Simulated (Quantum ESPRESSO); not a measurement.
# AlP: band edges against volume, part 2 of 3

How do the gap and the masses of AlP follow its volume? The cell was relaxed beforehand at this level; its volume lies 0.9 % over that of the starting entry.

Quantum ESPRESSO 7.5; DFT PBEsol, scalar-relativistic, plane waves, GBRV ultrasoft pseudopotentials.

So far, gap (eV): step 4 (band edges, V/V0 = 1) 1.45; step 6 (cell volume -2.0 %) 1.41; step 8 (cell volume +2.0 %) 1.49.

The database entry behind the starting cell differs from later determinations by our own check (0.1 to 0.3 % short, probably kX units), so it need not match the best structure at ambient conditions.

### Step 10. Band edges, V/V0 = 0.96

Input file bands.in:

```
&control
  verbosity = 'high'
   calculation = 'bands'
   prefix = 'x'
   outdir = './tmp'
   pseudo_dir = './pseudo'
/
&system
  nbnd = 12
   ibrav = 0
   nat = 2
   ntyp = 2
   ecutwfc = 40.0
   ecutrho = 240.0
   occupations = 'smearing'
   smearing = 'gaussian'
   degauss = 0.001
/
&electrons
  diago_full_acc = .true.
  diago_thr_init = 1.0d-9
   conv_thr = 1.0d-10
   mixing_beta = 0.7
   electron_maxstep = 100
/
ATOMIC_SPECIES
 Al     26.9815  Al.upf
 P      30.9738  P.upf
CELL_PARAMETERS angstrom
     0.000000000    2.696832719    2.696832719
     2.696832719    0.000000000    2.696832719
     2.696832719    2.696832719    0.000000000
ATOMIC_POSITIONS crystal
 Al     0.000000000   0.000000000   0.000000000
 P      0.750000000   0.750000000   0.750000000
K_POINTS crystal
 106
   0.000000000  0.500000000  0.500000000 1
   0.000000000  0.517168570  0.517168570 1
   0.017168570  0.500000000  0.517168570 1
   0.017168570  0.517168570  0.500000000 1
   0.012140012  0.512140012  0.524280025 1
  -0.012140012  0.512140012  0.500000000 1
   0.012140012  0.524280025  0.512140012 1
  -0.012140012  0.500000000  0.512140012 1
      [... 98 more points cut here ...]
```

The run is started by

```bash
> OMP_NUM_THREADS=1 mpirun -n 3 pw.x -nk 3 -in bands.in > bands.out
```

Log:

```text
[banner, memory and clock lines left out]
Program PWSCF v.7.5

     Atomic positions and unit cell read from directory:
     ./tmp/x.save/

     Message from routine setup:
     using ibrav=0 with symmetry is DISCOURAGED, use correct ibrav instead

     G-vector sticks info

     bravais-lattice index     =            0
     lattice parameter (alat)  =       7.2072  a.u.
     unit-cell volume          =     264.7211 (a.u.)^3
     number of atoms/cell      =            2
     number of atomic types    =            2
     number of electrons       =         8.00
[...]
17.5580  17.5580  17.5725  18.1710

          k = 0.7071 0.0243-0.0000 (  1126 PWs)   bands (ev):

    -3.9436  -0.1678   3.0829   3.0854   6.7120   7.6854  16.4796  16.5671
    17.1643  17.4201  17.8606  18.3168

          k = 0.7071 0.0000 0.0243 (  1126 PWs)   bands (ev):

    -3.9436  -0.1678   3.0829   3.0854   6.7120   7.6854  16.4796  16.5671
    17.1643  17.4201  17.8606  18.3168

     [... levels at further points cut ...]
          k = 0.0105-0.0105-0.0105 (  1139 PWs)   bands (ev):

    -6.4472   5.2947   5.3166   5.3166   8.8128   9.8498   9.8529   9.8529
    14.1283  14.1283  15.5811  17.5608

     XML data file, pseudopotentials, collected wavefunctions
```

Elapsed: 12 s, on 3 MPI ranks of Intel Xeon at 2.80GHz (Skylake/Cascade Lake), shared host; peak memory 0.19 GiB.

Principal masses from central differences at 0.008 and 0.03 1/Å; none where several bands meet, where no mass tensor could be fitted or where the gap at the point is too small for a parabola; 0.04 and 0.08 1/Å away from Γ, extrapolated to zero step, since the plane-wave count jumps with k. Band extrema:

| band | point | k1 | k2 | k3 | valleys in the zone | degeneracy | E - E_VBM (eV) | direct gap there (eV) | m1 (m_e) | m2 (m_e) | m3 (m_e) | DOS mass of one valley (m_e) | conductivity mass (m_e) | non-parabolicity (1/eV) |
| --- | --- | --- | --- | --- | --- | --- | --- | --- | --- | --- | --- | --- | --- | --- |
| conduction | X | 0 | 0.5 | 0.5 | 3 | 1 | 1.367 | 3.589 | 0.237 | 0.237 | 0.75 | 0.348 | 0.307 | - |
| valence | Γ | 0 | 0 | 0 | 1 | 3 | 0 | 3.476 | - | - | - | - | - | - |

The gap is 1.367 eV, -82 meV against the first member of the series.

### Step 11. Cell, V/V0 = 1.04

The cell differs from the one that the last finished run ended in (a 3.814 → 3.917 Å, b 3.814 → 3.917 Å, c 3.814 → 3.917 Å).

Input file scf.in:

```
&control
   calculation = 'scf'
   prefix = 'x'
   outdir = './tmp'
   pseudo_dir = './pseudo'
   tprnfor = .true.
   tstress = .true.
/
&system
   ibrav = 0
   nat = 2
   ntyp = 2
   ecutwfc = 40.0
   ecutrho = 240.0
   occupations = 'smearing'
   smearing = 'gaussian'
   degauss = 0.001
/
&electrons
   conv_thr = 1.0d-10
   mixing_beta = 0.7
   electron_maxstep = 100
/
ATOMIC_SPECIES
 Al     26.9815  Al.upf
 P      30.9738  P.upf
CELL_PARAMETERS angstrom
     0.000000000    2.769755142    2.769755142
     2.769755142    0.000000000    2.769755142
     2.769755142    2.769755142    0.000000000
ATOMIC_POSITIONS crystal
 Al     0.000000000   0.000000000   0.000000000
 P      0.750000000   0.750000000   0.750000000
K_POINTS automatic
 8 8 8 0 0 0
```

The run is started by

```bash
> OMP_NUM_THREADS=1 mpirun -n 3 pw.x -nk 3 -in scf.in > scf.out
```

Log:

```text
[banner, memory and clock lines left out]
Program PWSCF v.7.5

     Message from routine setup:
     using ibrav=0 with symmetry is DISCOURAGED, use correct ibrav instead

     G-vector sticks info

     bravais-lattice index     =            0
     lattice parameter (alat)  =       7.4021  a.u.
     unit-cell volume          =     286.7812 (a.u.)^3
     number of atoms/cell      =            2
     number of atomic types    =            2
[...]
Total force =     0.000000     Total SCF correction =     0.000000

     Computing stress (Cartesian axis) and pressure

          total   stress  (Ry/bohr**3)                   (kbar)     P=      -31.42
  -0.00021359  -0.00000000   0.00000000          -31.42       -0.00        0.00
  -0.00000000  -0.00021359   0.00000000           -0.00      -31.42        0.00
   0.00000000  -0.00000000  -0.00021359            0.00       -0.00      -31.42

     XML data file, charge density, pseudopotentials, collected wavefunctions
[key lines of the parts left out:]
!    total energy              =     -22.22618914 Ry
the Fermi energy is     5.5772 ev
convergence has been achieved in   8 iterations
```

Elapsed: 5.1 s, on 3 MPI ranks; peak memory 0.2 GiB.

The pressure is -3.14 GPa.

The run ends at a pressure of -3.14 GPa.

### Step 12. Band edges, V/V0 = 1.04

Input file bands.in:

```
&control
  verbosity = 'high'
   calculation = 'bands'
   prefix = 'x'
   outdir = './tmp'
   pseudo_dir = './pseudo'
/
&system
  nbnd = 12
   ibrav = 0
   nat = 2
   ntyp = 2
   ecutwfc = 40.0
   ecutrho = 240.0
   occupations = 'smearing'
   smearing = 'gaussian'
   degauss = 0.001
/
&electrons
  diago_full_acc = .true.
  diago_thr_init = 1.0d-9
   conv_thr = 1.0d-10
   mixing_beta = 0.7
   electron_maxstep = 100
/
ATOMIC_SPECIES
 Al     26.9815  Al.upf
 P      30.9738  P.upf
CELL_PARAMETERS angstrom
     0.000000000    2.769755142    2.769755142
     2.769755142    0.000000000    2.769755142
     2.769755142    2.769755142    0.000000000
ATOMIC_POSITIONS crystal
 Al     0.000000000   0.000000000   0.000000000
 P      0.750000000   0.750000000   0.750000000
K_POINTS crystal
 106
   0.000000000  0.500000000  0.500000000 1
   0.000000000  0.517632809  0.517632809 1
   0.017632809  0.500000000  0.517632809 1
   0.017632809  0.517632809  0.500000000 1
   0.012468279  0.512468279  0.524936557 1
  -0.012468279  0.512468279  0.500000000 1
   0.012468279  0.524936557  0.512468279 1
  -0.012468279  0.500000000  0.512468279 1
      [... 98 more points cut here ...]
```

The run is started by

```bash
> OMP_NUM_THREADS=1 mpirun -n 3 pw.x -nk 3 -in bands.in > bands.out
```

Log:

```text
[banner, memory and clock lines left out]
Program PWSCF v.7.5

     Atomic positions and unit cell read from directory:
     ./tmp/x.save/

     Message from routine setup:
     using ibrav=0 with symmetry is DISCOURAGED, use correct ibrav instead

     G-vector sticks info

     bravais-lattice index     =            0
     lattice parameter (alat)  =       7.4021  a.u.
     unit-cell volume          =     286.7812 (a.u.)^3
     number of atoms/cell      =            2
     number of atomic types    =            2
     number of electrons       =         8.00
[...]
15.9232  16.4538  16.4538  17.1168

          k = 0.7071 0.0249 0.0000 (  1234 PWs)   bands (ev):

    -4.5254  -0.6562   2.4877   2.4906   6.1012   6.9471  15.0583  15.1173
    15.7940  16.3354  16.5200  17.2505

          k = 0.7071 0.0000 0.0249 (  1234 PWs)   bands (ev):

    -4.5254  -0.6562   2.4877   2.4906   6.1012   6.9471  15.0583  15.1173
    15.7940  16.3354  16.5200  17.2505

     [... levels at further points cut ...]
          k = 0.0108-0.0108-0.0108 (  1243 PWs)   bands (ev):

    -6.7471   4.5277   4.5516   4.5516   7.3822   8.9784   8.9820   8.9820
    13.2708  13.2708  14.2681  16.4591

     XML data file, pseudopotentials, collected wavefunctions
```

Elapsed: 15 s, on 3 MPI ranks; peak memory 0.2 GiB.

Principal masses from central differences at 0.008 and 0.03 1/Å; none where several bands meet, where no mass tensor could be fitted or where the gap at the point is too small for a parabola; 0.04 and 0.08 1/Å away from Γ, extrapolated to zero step, since the plane-wave count jumps with k. Band extrema:

| band | point | k1 | k2 | k3 | valleys in the zone | degeneracy | E - E_VBM (eV) | direct gap there (eV) | m1 (m_e) | m2 (m_e) | m3 (m_e) | DOS mass of one valley (m_e) | conductivity mass (m_e) | non-parabolicity (1/eV) |
| --- | --- | --- | --- | --- | --- | --- | --- | --- | --- | --- | --- | --- | --- | --- |
| conduction | X | 0 | 0.5 | 0.5 | 3 | 1 | 1.523 | 3.575 | 0.248 | 0.248 | 0.812 | 0.368 | 0.323 | - |
| valence | Γ | 0 | 0 | 0 | 1 | 3 | 0 | 2.808 | - | - | - | - | - | - |

The gap is 1.523 eV, +73 meV against the first member of the series.

### Step 13. Cell, V/V0 = 0.94

The cell differs from the one that the last finished run ended in (a 3.917 → 3.787 Å, b 3.917 → 3.787 Å, c 3.917 → 3.787 Å).

scf.in: that of step 11 with these lines changed.

```diff
@@ -27,5 +27,5 @@
 CELL_PARAMETERS angstrom
-     0.000000000    2.769755142    2.769755142
-     2.769755142    0.000000000    2.769755142
-     2.769755142    2.769755142    0.000000000
+     0.000000000    2.677973132    2.677973132
+     2.677973132    0.000000000    2.677973132
+     2.677973132    2.677973132    0.000000000
 ATOMIC_POSITIONS crystal
```

The run is started by

```bash
> OMP_NUM_THREADS=1 mpirun -n 3 pw.x -nk 3 -in scf.in > scf.out
```

Log:

```text
[banner, memory and clock lines left out]
Program PWSCF v.7.5

     Message from routine setup:
     using ibrav=0 with symmetry is DISCOURAGED, use correct ibrav instead

     G-vector sticks info

     bravais-lattice index     =            0
     lattice parameter (alat)  =       7.1568  a.u.
     unit-cell volume          =     259.2061 (a.u.)^3
     number of atoms/cell      =            2
     number of atomic types    =            2
[...]
Total force =     0.000000     Total SCF correction =     0.000000

     Computing stress (Cartesian axis) and pressure

          total   stress  (Ry/bohr**3)                   (kbar)     P=       61.06
   0.00041506   0.00000000  -0.00000000           61.06        0.00       -0.00
   0.00000000   0.00041506   0.00000000            0.00       61.06        0.00
  -0.00000000   0.00000000   0.00041506           -0.00        0.00       61.06

     XML data file, charge density, pseudopotentials, collected wavefunctions
[key lines of the parts left out:]
!    total energy              =     -22.22412973 Ry
the Fermi energy is     6.7758 ev
convergence has been achieved in   7 iterations
```

Wall time 4.9 s (3 MPI ranks); peak memory 0.21 GiB.

The pressure is 6.11 GPa.

The run ends at a pressure of 6.11 GPa.

### Step 14. Band edges, V/V0 = 0.94

Input file bands.in:

```
&control
  verbosity = 'high'
   calculation = 'bands'
   prefix = 'x'
   outdir = './tmp'
   pseudo_dir = './pseudo'
/
&system
  nbnd = 12
   ibrav = 0
   nat = 2
   ntyp = 2
   ecutwfc = 40.0
   ecutrho = 240.0
   occupations = 'smearing'
   smearing = 'gaussian'
   degauss = 0.001
/
&electrons
  diago_full_acc = .true.
  diago_thr_init = 1.0d-9
   conv_thr = 1.0d-10
   mixing_beta = 0.7
   electron_maxstep = 100
/
ATOMIC_SPECIES
 Al     26.9815  Al.upf
 P      30.9738  P.upf
CELL_PARAMETERS angstrom
     0.000000000    2.677973132    2.677973132
     2.677973132    0.000000000    2.677973132
     2.677973132    2.677973132    0.000000000
ATOMIC_POSITIONS crystal
 Al     0.000000000   0.000000000   0.000000000
 P      0.750000000   0.750000000   0.750000000
K_POINTS crystal
 106
   0.000000000  0.500000000  0.500000000 1
   0.000000000  0.517048506  0.517048506 1
   0.017048506  0.500000000  0.517048506 1
   0.017048506  0.517048506  0.500000000 1
   0.012055115  0.512055115  0.524110229 1
  -0.012055115  0.512055115  0.500000000 1
   0.012055115  0.524110229  0.512055115 1
  -0.012055115  0.500000000  0.512055115 1
      [... 98 more points cut here ...]
```

The run is started by

```bash
> OMP_NUM_THREADS=1 mpirun -n 3 pw.x -nk 3 -in bands.in > bands.out
```

Log:

```text
[banner, memory and clock lines left out]
Program PWSCF v.7.5

     Atomic positions and unit cell read from directory:
     ./tmp/x.save/

     Message from routine setup:
     using ibrav=0 with symmetry is DISCOURAGED, use correct ibrav instead

     G-vector sticks info

     bravais-lattice index     =            0
     lattice parameter (alat)  =       7.1568  a.u.
     unit-cell volume          =     259.2061 (a.u.)^3
     number of atoms/cell      =            2
     number of atomic types    =            2
     number of electrons       =         8.00
[...]
17.8654  17.8654  18.0282  18.4588

          k = 0.7071 0.0241 0.0000 (  1106 PWs)   bands (ev):

    -3.7839  -0.0337   3.2477   3.2500   6.8786   7.8854  16.8624  16.9602
    17.5018  17.7200  18.2709  18.6089

          k = 0.7071 0.0000 0.0241 (  1106 PWs)   bands (ev):

    -3.7839  -0.0337   3.2477   3.2500   6.8786   7.8854  16.8624  16.9602
    17.5018  17.7200  18.2709  18.6089

     [... levels at further points cut ...]
          k = 0.0104-0.0104-0.0104 (  1091 PWs)   bands (ev):

    -6.3652   5.5060   5.5276   5.5276   9.2028  10.0878  10.0907  10.0907
    14.3621  14.3621  15.9425  17.8622

     XML data file, pseudopotentials, collected wavefunctions
```

Elapsed: 15 s, on 3 MPI ranks; peak memory 0.21 GiB.

Principal masses from central differences at 0.008 and 0.03 1/Å; none where several bands meet, where no mass tensor could be fitted or where the gap at the point is too small for a parabola; 0.04 and 0.08 1/Å away from Γ, extrapolated to zero step, since the plane-wave count jumps with k. Band extrema:

| band | point | k1 | k2 | k3 | valleys in the zone | degeneracy | E - E_VBM (eV) | direct gap there (eV) | m1 (m_e) | m2 (m_e) | m3 (m_e) | DOS mass of one valley (m_e) | conductivity mass (m_e) | non-parabolicity (1/eV) |
| --- | --- | --- | --- | --- | --- | --- | --- | --- | --- | --- | --- | --- | --- | --- |
| conduction | X | 0 | 0.5 | 0.5 | 3 | 1 | 1.323 | 3.59 | 0.234 | 0.234 | 0.737 | 0.343 | 0.303 | - |
| valence | Γ | 0 | 0 | 0 | 1 | 3 | 0 | 3.656 | - | - | - | - | - | - |

The gap is 1.323 eV, -127 meV against the first member of the series.

### Step 15. Cell, V/V0 = 1.06

The cell differs from the one that the last finished run ended in (a 3.787 → 3.942 Å, b 3.787 → 3.942 Å, c 3.787 → 3.942 Å).

scf.in: that of step 13 with these lines changed.

```diff
@@ -27,5 +27,5 @@
 CELL_PARAMETERS angstrom
-     0.000000000    2.677973132    2.677973132
-     2.677973132    0.000000000    2.677973132
-     2.677973132    2.677973132    0.000000000
+     0.000000000    2.787397370    2.787397370
+     2.787397370    0.000000000    2.787397370
+     2.787397370    2.787397370    0.000000000
 ATOMIC_POSITIONS crystal
```

The run is started by

```bash
> OMP_NUM_THREADS=1 mpirun -n 3 pw.x -nk 3 -in scf.in > scf.out
```

Log:

```text
[banner, memory and clock lines left out]
Program PWSCF v.7.5

     Message from routine setup:
     using ibrav=0 with symmetry is DISCOURAGED, use correct ibrav instead

     G-vector sticks info

     bravais-lattice index     =            0
     lattice parameter (alat)  =       7.4493  a.u.
     unit-cell volume          =     292.2963 (a.u.)^3
     number of atoms/cell      =            2
     number of atomic types    =            2
[...]
Total force =     0.000000     Total SCF correction =     0.000000

     Computing stress (Cartesian axis) and pressure

          total   stress  (Ry/bohr**3)                   (kbar)     P=      -44.86
  -0.00030497  -0.00000000  -0.00000000          -44.86       -0.00       -0.00
  -0.00000000  -0.00030497  -0.00000000           -0.00      -44.86       -0.00
  -0.00000000   0.00000000  -0.00030497           -0.00        0.00      -44.86

     XML data file, charge density, pseudopotentials, collected wavefunctions
[key lines of the parts left out:]
!    total energy              =     -22.22475832 Ry
the Fermi energy is     5.3600 ev
convergence has been achieved in   8 iterations
```

Run time: 5.5 s. Hardware: 3 MPI ranks; peak memory 0.21 GiB.

The pressure is -4.49 GPa.

The run ends at a pressure of -4.49 GPa.

### Step 16. Band edges, V/V0 = 1.06

Input file bands.in:

```
&control
  verbosity = 'high'
   calculation = 'bands'
   prefix = 'x'
   outdir = './tmp'
   pseudo_dir = './pseudo'
/
&system
  nbnd = 12
   ibrav = 0
   nat = 2
   ntyp = 2
   ecutwfc = 40.0
   ecutrho = 240.0
   occupations = 'smearing'
   smearing = 'gaussian'
   degauss = 0.001
/
&electrons
  diago_full_acc = .true.
  diago_thr_init = 1.0d-9
   conv_thr = 1.0d-10
   mixing_beta = 0.7
   electron_maxstep = 100
/
ATOMIC_SPECIES
 Al     26.9815  Al.upf
 P      30.9738  P.upf
CELL_PARAMETERS angstrom
     0.000000000    2.787397370    2.787397370
     2.787397370    0.000000000    2.787397370
     2.787397370    2.787397370    0.000000000
ATOMIC_POSITIONS crystal
 Al     0.000000000   0.000000000   0.000000000
 P      0.750000000   0.750000000   0.750000000
K_POINTS crystal
 106
   0.000000000  0.500000000  0.500000000 1
   0.000000000  0.517745123  0.517745123 1
   0.017745123  0.500000000  0.517745123 1
   0.017745123  0.517745123  0.500000000 1
   0.012547697  0.512547697  0.525095393 1
  -0.012547697  0.512547697  0.500000000 1
   0.012547697  0.525095393  0.512547697 1
  -0.012547697  0.500000000  0.512547697 1
      [... 98 more points cut here ...]
```

The run is started by

```bash
> OMP_NUM_THREADS=1 mpirun -n 3 pw.x -nk 3 -in bands.in > bands.out
```

Log:

```text
[banner, memory and clock lines left out]
Program PWSCF v.7.5

     Atomic positions and unit cell read from directory:
     ./tmp/x.save/

     Message from routine setup:
     using ibrav=0 with symmetry is DISCOURAGED, use correct ibrav instead

     G-vector sticks info

     bravais-lattice index     =            0
     lattice parameter (alat)  =       7.4493  a.u.
     unit-cell volume          =     292.2963 (a.u.)^3
     number of atoms/cell      =            2
     number of atomic types    =            2
     number of electrons       =         8.00
[...]
15.5498  16.2039  16.2039  16.8751

          k = 0.7071 0.0251 0.0000 (  1240 PWs)   bands (ev):

    -4.6583  -0.7676   2.3531   2.3560   5.9608   6.7762  14.7295  14.7835
    15.4531  16.0885  16.2450  17.0065

          k = 0.7071 0.0000 0.0251 (  1240 PWs)   bands (ev):

    -4.6583  -0.7676   2.3531   2.3560   5.9608   6.7762  14.7295  14.7835
    15.4531  16.0885  16.2450  17.0065

     [... levels at further points cut ...]
          k = 0.0109-0.0109-0.0109 (  1243 PWs)   bands (ev):

    -6.8159   4.3534   4.3780   4.3780   7.0540   8.7786   8.7823   8.7823
    13.0740  13.0740  13.9696  16.2069

     XML data file, pseudopotentials, collected wavefunctions
```

Elapsed: 15 s, on 3 MPI ranks; peak memory 0.21 GiB.

Principal masses from central differences at 0.008 and 0.03 1/Å; none where several bands meet, where no mass tensor could be fitted or where the gap at the point is too small for a parabola; 0.04 and 0.08 1/Å away from Γ, extrapolated to zero step, since the plane-wave count jumps with k. Band extrema:

| band | point | k1 | k2 | k3 | valleys in the zone | degeneracy | E - E_VBM (eV) | direct gap there (eV) | m1 (m_e) | m2 (m_e) | m3 (m_e) | DOS mass of one valley (m_e) | conductivity mass (m_e) | non-parabolicity (1/eV) |
| --- | --- | --- | --- | --- | --- | --- | --- | --- | --- | --- | --- | --- | --- | --- |
| conduction | X | 0 | 0.5 | 0.5 | 3 | 1 | 1.556 | 3.57 | 0.251 | 0.251 | 0.83 | 0.374 | 0.327 | - |
| valence | Γ | 0 | 0 | 0 | 1 | 3 | 0 | 2.653 | - | - | - | - | - | - |

The gap is 1.556 eV, +107 meV against the first member of the series.

(Part 2 of 3 ends here.)

[Launcher and loader lines and one remark on files are left out of these logs.]

[Logs are printed without paths, hosts, clocks, repeated set-up lines and the standing remarks that a program may print on its own settings, such as how far it seeks lower states.]

[Hosts, paths, dates, database ids (printed as entryN), source tags and the programs' standing remarks are cut or masked in the printed files.]
